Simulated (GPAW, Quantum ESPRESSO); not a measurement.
The O K edge of atom 3 in SrCoO3 (Pm-3m), with 2 Co at 1.91 Å (linear, site symmetry 4/mmm), was computed in 2 ways: excited-electron core hole (neutral cell) and no core hole. Program and functional: Quantum ESPRESSO XSpectra, LDA, Lorentzian half width 0.3 eV up to 4 eV, rising linearly to 2.5 eV at 25 eV; cells of 5 and 10 atoms (the run without a hole in the smaller).

Each run is counted from its own lowest empty level or Fermi level and scaled to a mean of 1 over its first 20 eV.

```
E (eV)  run 1  run 2
  -2.0   0.07   0.04
  -1.5   0.11   0.05
  -1.0   0.18   0.08
  -0.5   0.40   0.15
   0.0   1.53   0.43
   0.5   1.95   0.69
   1.0   1.44   0.90
   1.5   1.21   0.80
   2.0   1.36   0.74
   2.5   1.09   0.56
   3.0   0.75   0.51
   3.5   0.60   0.25
   4.0   0.25   0.15
   4.5   0.17   0.17
   5.0   0.16   0.27
   5.5   0.20   0.48
   6.0   0.28   0.83
   6.5   0.43   1.19
   7.0   0.65   1.47
   7.5   0.91   1.66
   8.0   1.10   1.55
   8.5   1.24   1.27
   9.0   1.32   1.03
   9.5   1.22   0.94
  10.0   1.06   0.99
  10.5   0.98   1.12
  11.0   0.99   1.27
  11.5   1.03   1.38
  12.0   1.06   1.45
  12.5   1.08   1.54
  13.0   1.12   1.67
  13.5   1.21   1.75
  14.0   1.33   1.71
  14.5   1.43   1.57
  15.0   1.47   1.42
  15.5   1.45   1.27
  16.0   1.38   1.13
  16.5   1.28   0.99
  17.0   1.14   0.88
  17.5   1.01   0.81
  18.0   0.91   0.77
  18.5   0.84   0.75
  19.0   0.79   0.74
  19.5   0.76   0.75
  20.0   0.74   0.76
  20.5   0.73   0.77
  21.0   0.74   0.79
  21.5   0.74   0.80
  22.0   0.75   0.79
  22.5   0.75   0.77
  23.0   0.73   0.74
  23.5   0.70   0.70
  24.0   0.67   0.67
  24.5   0.64   0.64
  25.0   0.61   0.62
  25.5   0.58   0.60
  26.0   0.56   0.59
  26.5   0.54   0.58
  27.0   0.53   0.58
  27.5   0.52   0.58
  28.0   0.51   0.59
  28.5   0.51   0.60
  29.0   0.52   0.61
  29.5   0.52   0.62
  30.0   0.52   0.63
  30.5   0.53   0.64
  31.0   0.53   0.65
  31.5   0.53   0.66
  32.0   0.53   0.67
```

Question: Which run is which?

Run 1: no core hole (area from −2 to 6 eV 5.8, main maxima 0.3 eV (2.25), 2.0 eV (1.37), 9.0 eV (1.32) and 15.1 eV (1.47)). Run 2: excited-electron core hole (neutral cell) (area from −2 to 6 eV 3.3, main maxima 0.9 eV (0.90), 7.6 eV (1.66), 13.6 eV (1.76) and 21.5 eV (0.80)). With each curve scaled to its own mean, the area from −2 to 6 eV with the hole is 3.3 against 5.8, and the centre of weight from −1 to 20 eV moves by +0.9 eV (first and strongest maxima below 20 eV: 0.3 eV (2.25), 2.0 eV (1.37) and 15.1 eV (1.47) without the hole, 0.9 eV (0.90), 7.6 eV (1.66) and 13.6 eV (1.76) with it): the near-edge weight falls against the higher-lying part.

Wall times in the study that this comes from, which may hold more runs than are used here (SrCoO3, cutoff 50 Ry), on shared hosts:

| program | run | level | atoms | k-mesh | core hole | hardware | wall time |
| --- | --- | --- | --- | --- | --- | --- | --- |
| Quantum ESPRESSO's pw.x | SCF | LDA, spin-polarised | 5 | 7×7×7 | – | 4 MPI ranks of Arm Neoverse V1 | 52 s |
| Quantum ESPRESSO's xspectra.x | a stored spectrum broadened anew | LDA | 5 | 8×8×8 | – | 1 thread of Arm Neoverse V1 | 19 s |
| Quantum ESPRESSO's pw.x | SCF | LDA, spin-polarised | 10 | 7×7×7 | XCH | 4 MPI ranks of Arm Neoverse V1 | 3.9 min |
| Quantum ESPRESSO's xspectra.x | a stored spectrum broadened anew | LDA | 10 | 8×8×8 | XCH | 1 thread of Arm Neoverse V1 | 22 s |

Each time is that of one step. Some steps read the files of earlier runs, which need not all be listed here.

[Banner, clock and machine lines of the logs are left out without a mark of their own.]

[Logs are printed without paths, hosts, clocks, repeated set-up lines and the standing remarks that a program may print on its own settings, such as how far it seeks lower states.]

[Hosts, paths, dates, database ids (printed as entryN), source tags and the programs' standing remarks are cut or masked in the printed files.]

[Lists of maxima count a maximum above −3 eV only where it reaches 4 % of the highest in the window and stands out from its surroundings by 2 % of it (1.5 % where it reaches 55 %); shoulders and weaker maxima are passed over, and of the rest the first, up to two pre-edge ones and the few strongest are named.]

[This study's Quantum ESPRESSO runs used version 7.5.]
